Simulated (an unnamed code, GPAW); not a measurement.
# TiSeS (model structure): what the settings do to the optical spectrum, part 2 of 2

Aim: to see which settings the spectrum of TiSeS (model structure) depends on. The structure is a model built here, which may or may not match a known phase. The cell is first relaxed with the unnamed code.

GPAW 26.7.0; DFT, PBE, plane-wave PAW (GPAW data sets), scalar-relativistic, RPA, optical limit.

So far. Step 6 (Fewer bands): The strongest peak hardly moves (3.903 to 3.905 eV). Step 7 (Carrier damping, 0.4 eV): The strongest peak, at 3.90 eV before, now lies at 1.40 eV (another peak of like height takes the lead).

## (8) A changed input

In this try the input is made faulty on purpose, to show what that does.

Input file df.py:

```python
from gpaw.response.df import DielectricFunction

df = DielectricFunction('full.gpw', frequencies={'type': 'nonlinear', 'domega0': 0.03, 'omega2': 8},
                        ecut=1,
                        eta=0.1,
                        nbands=47,
                        truncation='2D',
                        rate=0.05,
                        txt='df.txt')
for direction in ['x']:
    df.get_polarizability(xc='RPA', direction=direction, filename=f'df_{direction}.csv')
```

Run with:

```console
OMP_NUM_THREADS=1 python df.py
```

Numbers of over 12 decimals in the logs are rounded to 6 here.

Output:

```text
Using integrator: PointIntegrator
NonLinearFrequencyDescriptor(from 0.000 to 79.533 eV, 519 points)
Nonperiodic BCs:  [False False  True]
Using integrator: PointIntegrator
NonLinearFrequencyDescriptor(from 0.000 to 79.533 eV, 519 points)
Nonperiodic BCs:  [False False  True]
Using integrator: PointIntegrator

Calculating chi0 body with:
    Ground state adapter containing:
    Number of spins: 1
    Number of kpoints: 576
    Number of irreducible kpoints: 61
    Number of completely occupied states: 10
    Number of partially occupied states: 14

    Linear response parametrization:
    q_c: [0.0, 0.0, 0.0]
    Number of frequency points: 519
    Planewave cutoff: 1.0
    Number of bands: 47
    Number of planewaves: 3
    Broadening (eta): 0.1

Integrating chi0 body.

Symmetries of q_c:
    Direct symmetries (Uq -> q): 6
    Indirect symmetries (TUq -> q): 6
In total 12 allowed symmetries.

61 groups of equivalent kpoints. 89.409722% reduction.

Integral kind: spectral function

Calculating chi0 optical extensions with:
    Ground state adapter containing:
    Number of spins: 1
    Number of kpoints: 576
    Number of irreducible kpoints: 61
    Number of completely occupied states: 10
    Number of partially occupied states: 14

    Linear response parametrization:
    Number of frequency points: 519
    Planewave cutoff: 1.0
    Number of bands: 47
    Number of planewaves: 3
    Broadening (eta): 0.1
Integrating chi0 head and wings.

Symmetries of q_c:
    Direct symmetries (Uq -> q): 6
    Indirect symmetries (TUq -> q): 6
In total 12 allowed symmetries.

61 groups of equivalent kpoints. 89.409722% reduction.

Integral kind: spectral function wings

Calculating drude chi0 with:
    Number of frequency points:519
    Plasma frequency decay rate: 0.05 eV

    Ground state adapter containing:
    Number of spins: 1
    Number of kpoints: 576
    Number of irreducible kpoints: 61
    Number of completely occupied states: 10
    Number of partially occupied states: 14

Symmetries of q_c:
    Direct symmetries (Uq -> q): 6
    Indirect symmetries (TUq -> q): 6
In total 12 allowed symmetries.

61 groups of equivalent kpoints. 89.409722% reduction.

Integral kind: intraband
Plasma frequency:
[[1.37-0.j 0.  -0.j 0.  +0.j]
 [0.  -0.j 1.37-0.j 0.  +0.j]
 [0.  +0.j 0.  +0.j 0.  -0.j]]
```

The run finished. A setting was moved off its sound value on purpose, so it serves as a test and not as the result.

The fault put into the input: a local-field cutoff so low that hardly any G vector is left.

The base run's input doesn't have this fault.

The strongest peak, at 3.90 eV before, now lies at 10.2 eV (another peak of like height takes the lead).

The absorbance of the free sheet has structure finer than the step of the table below, so its rows give means over 0.5 eV, whole bins alone (the curve runs from 0.305 to 17.2 eV). Peaks (eV: height): sound run 1.42: 11.8, 3.89: 12.1, 5.51: 9.14, 7.67: 7.35, 10.17: 10.9, 16.96: 5.21; this run 1.38: 11.9, 3.89: 13.4, 5.51: 8.99, 10.17: 14.5.

The runs together. Table of absorbance of the free sheet by photon energy; means over each step:

```tsv
photon energy (eV)	sound run (%)	this run (%)
1.0	6.30	6.57
1.5	8.59	8.55
2.0	4.19	4.31
2.5	5.08	5.44
3.0	5.70	6.04
3.5	8.00	8.37
4.0	11.2	12.2
4.5	11.3	11.9
5.0	9.53	9.45
5.5	8.13	8.02
6.0	5.80	5.84
6.5	4.20	4.31
7.0	3.68	3.82
7.5	5.93	6.18
8.0	6.11	6.70
8.5	7.10	8.11
9.0	9.01	10.6
9.5	8.85	10.8
10.0	9.70	12.9
10.5	9.44	12.7
11.0	7.68	10.6
11.5	6.63	9.83
12.0	6.37	9.58
12.5	6.90	9.10
13.0	6.08	7.60
13.5	6.03	7.93
14.0	6.52	6.75
14.5	5.76	5.33
15.0	5.43	4.67
15.5	4.49	3.95
16.0	3.84	3.30
16.5	4.38	3.04
```

## (9) Tetrahedron sum

Another way to do the sum over the zone.

df.py, as its differences from that of step 8:

```diff
@@ -3,3 +3,3 @@
 df = DielectricFunction('full.gpw', frequencies={'type': 'nonlinear', 'domega0': 0.03, 'omega2': 8},
-                        ecut=1,
+                        ecut=50,
                         eta=0.1,
@@ -7,2 +7,3 @@
                         truncation='2D',
+                        integrationmode='tetrahedron integration',
                         rate=0.05,
```

Run with:

```console
OMP_NUM_THREADS=1 python df.py
```

Output:

```text
Using integrator: TetrahedronIntegrator
NonLinearFrequencyDescriptor(from 0.000 to 79.533 eV, 519 points)
Nonperiodic BCs:  [False False  True]
Using integrator: TetrahedronIntegrator
NonLinearFrequencyDescriptor(from 0.000 to 79.533 eV, 519 points)
Nonperiodic BCs:  [False False  True]
Using integrator: TetrahedronIntegrator

Calculating chi0 body with:
    Ground state adapter containing:
    Number of spins: 1
    Number of kpoints: 576
    Number of irreducible kpoints: 61
    Number of completely occupied states: 10
    Number of partially occupied states: 14

[...]
In total 12 allowed symmetries.

61 groups of equivalent kpoints. 89.409722% reduction.

Calculating drude chi0 with:
    Number of frequency points:519
    Plasma frequency decay rate: 0.05 eV

    Ground state adapter containing:
    Number of spins: 1
    Number of kpoints: 576
    Number of irreducible kpoints: 61
    Number of completely occupied states: 10
    Number of partially occupied states: 14

Symmetries of q_c:
    Direct symmetries (Uq -> q): 6
    Indirect symmetries (TUq -> q): 6
In total 12 allowed symmetries.

61 groups of equivalent kpoints. 89.409722% reduction.

Plasma frequency:
[[1.04+0.j 0.  +0.j 0.  +0.j]
 [0.  +0.j 1.04+0.j 0.  +0.j]
 [0.  +0.j 0.  +0.j 0.  +0.j]]
```

This step gave:

| Property | Result |
| --- | --- |
| strongest absorbance peak | 1.335 eV |
| peak absorbance | 12.79 % |

The tetrahedron sum gives smoother curves; where it departs from the point sum, at least one of the two isn't converged on this mesh.

The absorbance of the free sheet has structure finer than the step of the table below, so its rows give means over 0.5 eV, whole bins alone (the curve runs from 0.305 to 17.2 eV). Peaks (eV: height): base run 1.42: 11.8, 3.89: 12.1, 5.51: 9.14, 7.67: 7.35, 10.17: 10.9, 16.96: 5.21; tetrahedron sum 1.35: 12.8, 4.42: 12.0, 7.73: 7.36, 10.17: 10.5.

The runs together. Table of absorbance of the free sheet by photon energy; means over each step:

```tsv
photon energy (eV)	base run (%)	tetrahedron sum (%)
1.0	6.30	6.08
1.5	8.59	9.59
2.0	4.19	4.58
2.5	5.08	5.33
3.0	5.70	5.96
3.5	8.00	7.83
4.0	11.2	11.3
4.5	11.3	11.7
5.0	9.53	9.40
5.5	8.13	7.68
6.0	5.80	5.66
6.5	4.20	4.10
7.0	3.68	3.55
7.5	5.93	5.93
8.0	6.11	6.25
8.5	7.10	7.21
9.0	9.01	9.38
9.5	8.85	8.92
10.0	9.70	9.57
10.5	9.44	9.55
11.0	7.68	7.80
11.5	6.63	6.55
12.0	6.37	6.36
12.5	6.90	6.96
13.0	6.08	6.47
13.5	6.03	5.96
14.0	6.52	6.42
14.5	5.76	5.79
15.0	5.43	5.38
15.5	4.49	4.51
16.0	3.84	3.85
16.5	4.38	4.42
```

The strongest peak, at 3.90 eV before, now lies at 1.33 eV (another peak of like height takes the lead).

## (10) Coarser mesh, 18×18×1

The spectrum is a sum over the zone, so the mesh is the first thing to converge.

This step: DFT, PBE, plane-wave PAW (GPAW data sets), scalar-relativistic, bands at fixed density (GPAW 26.7.0).

Input file nscf.py:

```python
from ase.dft.bandgap import bandgap
from gpaw import GPAW, FermiDirac

calc = GPAW('gs.gpw').fixed_density(kpts={'size': (18, 18, 1), 'gamma': True}, nbands=53, convergence={'bands': 47},
                                    occupations=FermiDirac(0.05), txt='nscf.txt')
print('gap (eV)', bandgap(calc, output=None)[0])
print('direct gap (eV)', bandgap(calc, direct=True, output=None)[0])
print('top band over the Fermi level (eV)', min(calc.get_eigenvalues(kpt=k)[46] for k in range(len(calc.get_ibz_k_points()))) - calc.get_fermi_level())
calc.write('full.gpw', mode='all')
```

Run with:

```console
OMP_NUM_THREADS=1 python nscf.py
```

Output:

```text
Diagonalizing LCAO Hamiltonian
Converting LCAO to pw mode
convergence criteria:
- Maximum integral of absolute [eigenst]ate change: 4e-08 eV^2 / valence electron
maximum number of iterations: 150

SCF iterations
|iter     |      energy | eigst |  dens |
|iter:   1||             | +3.42 |       |
|iter:   2||             | +2.03 |       |
|iter:   3||             | +1.14 |       |
[...]
|iter:  15||             | -6.87 |       |
|iter:  16||             | -7.17 |       |
|iter:  17||             | -7.46c|       |
SCF steps: 17
  __  _  _
 | _ |_)|_||  |
 |__||  | ||/\| - 26.7.0

Versions:
  Python: 3.12.14
  ASE:    3.29.0
  Numpy:  2.5.5
  Scipy:  1.18.1
  Libxc:  7.0.0

Input parameters:
  mode=PW(ecut=450.000000),
  convergence={'bands': 47},
  gpts=array([18, 18, 96]),
  kpts=MonkhorstPack(size=(18, 18, 1), gamma=True),
  maxiter=150,
  nbands=53,
  occupations=Occupations(name='fermi-dirac', width=0.05, fixmagmom=False),
  parallel={},
  xc=XC(name='PBE')

--- standard output ---
gap (eV) 0.0
direct gap (eV) 0.0
top band over the Fermi level (eV) 17.174587
```

## (11) Dielectric function on the coarser mesh, 18×18×1

A change of the response mesh tests the sum over the zone.

This step: DFT, PBE, plane-wave PAW (GPAW data sets), scalar-relativistic, RPA, optical limit (GPAW 26.7.0).

df.py, as its differences from that of step 9:

```diff
@@ -7,3 +7,2 @@
                         truncation='2D',
-                        integrationmode='tetrahedron integration',
                         rate=0.05,
```

Run with:

```console
OMP_NUM_THREADS=1 python df.py
```

Output:

```text
Using integrator: PointIntegrator
NonLinearFrequencyDescriptor(from 0.000 to 79.533 eV, 519 points)
Nonperiodic BCs:  [False False  True]
Using integrator: PointIntegrator
NonLinearFrequencyDescriptor(from 0.000 to 79.533 eV, 519 points)
Nonperiodic BCs:  [False False  True]
Using integrator: PointIntegrator

Calculating chi0 body with:
    Ground state adapter containing:
    Number of spins: 1
    Number of kpoints: 324
    Number of irreducible kpoints: 37
    Number of completely occupied states: 10
    Number of partially occupied states: 14

[...]
Integral kind: spectral function wings

Calculating drude chi0 with:
    Number of frequency points:519
    Plasma frequency decay rate: 0.05 eV

    Ground state adapter containing:
    Number of spins: 1
    Number of kpoints: 324
    Number of irreducible kpoints: 37
    Number of completely occupied states: 10
    Number of partially occupied states: 14

Symmetries of q_c:
    Direct symmetries (Uq -> q): 6
    Indirect symmetries (TUq -> q): 6
In total 12 allowed symmetries.

37 groups of equivalent kpoints. 88.580247% reduction.

Integral kind: intraband
Plasma frequency:
[[1.2-0.j 0. -0.j 0. +0.j]
 [0. -0.j 1.2-0.j 0. -0.j]
 [0. +0.j 0. -0.j 0. -0.j]]
```

Read-outs, printed or worked out from the files:

* strongest absorbance peak: 4.365 eV
* peak absorbance: 12.14 %

The absorbance of the free sheet has structure finer than the step of the table below, so its rows give means over 0.5 eV, whole bins alone (the curve runs from 0.305 to 17.2 eV). Peaks (eV: height): base run 1.42: 11.8, 3.89: 12.1, 5.51: 9.14, 7.67: 7.35, 10.17: 10.9, 16.96: 5.21; dielectric function on the coarser mesh, 18×18×1 1.25: 11.9, 1.56: 10.1, 3.98: 11.9, 4.38: 12.1, 8.77: 9.72, 9.22: 9.78, 10.17: 10.6.

The runs together. Absorbance of the free sheet against photon energy; means over each step:

```tsv
photon energy (eV)	base run (%)	dielectric function on the coarser mesh, 18×18×1 (%)
1.0	6.30	6.48
1.5	8.59	8.73
2.0	4.19	3.83
2.5	5.08	5.03
3.0	5.70	5.70
3.5	8.00	8.00
4.0	11.2	11.2
4.5	11.3	11.3
5.0	9.53	9.57
5.5	8.13	8.12
6.0	5.80	5.83
6.5	4.20	4.20
7.0	3.68	3.66
7.5	5.93	6.02
8.0	6.11	6.02
8.5	7.10	7.07
9.0	9.01	9.04
9.5	8.85	8.86
10.0	9.70	9.72
10.5	9.44	9.38
11.0	7.68	7.68
11.5	6.63	6.71
12.0	6.37	6.39
12.5	6.90	6.82
13.0	6.08	6.24
13.5	6.03	5.92
14.0	6.52	6.60
14.5	5.76	5.70
15.0	5.43	5.47
15.5	4.49	4.50
16.0	3.84	3.85
16.5	4.38	4.33
```

The strongest peak goes from 3.90 to 4.36 eV.

## (12) The ladder

Missteps, static runs and runs along another axis are left out of this table.

Results by setting:

```tsv
no.	run	strongest absorbance peak (eV)
1	dielectric function, RPA	3.903
2	fewer bands	3.905
3	carrier damping, 0.4 eV	1.398
4	tetrahedron sum	1.335
5	dielectric function on the coarser mesh, 18×18×1	4.365
```

## (13) What came out

| Item | Value |
| --- | --- |
| strongest absorbance peak | 3.90 eV |
| peak absorbance | 12.2 % |

In the base run the highest peak of the absorbance, the carriers’ rise at the lowest energies apart, is 12.2 % of normally incident light, at 3.90 eV (E ∥ x, up to 17 eV). The carriers' damping of 0.05 eV is typed, not computed; it shapes the response at the lowest energies. The run has no spin polarisation; magnetic order or correlation, untested here, could change the spectrum. The sum runs over mesh points, so small or evenly spaced maxima can still be ripples of the mesh. The curves end at 17 eV, about where the summed bands run out. GPAW gives the polarisability directly, with the Coulomb interaction cut off across the sheet. In this version of GPAW the matrix elements of the optical limit are incomplete, which can lower ε − 1 by up to a tenth where first-row anions or d states rule, and shift it by more in d metals. GPAW's carrier term has the form −ωp²/(ω + i·rate)², which damps like twice the rate and fails at low energy, so the curves leave the lowest energies out.

[Machine, clock and banner lines and Python warnings are left out of the logs.]

[Logs are printed without paths, hosts, clocks, repeated set-up lines and the standing remarks that a program may print on its own settings, such as how far it seeks lower states.]

[Hosts, paths, dates, database ids (printed as entryN), source tags and the programs' standing remarks are cut or masked in the printed files.]
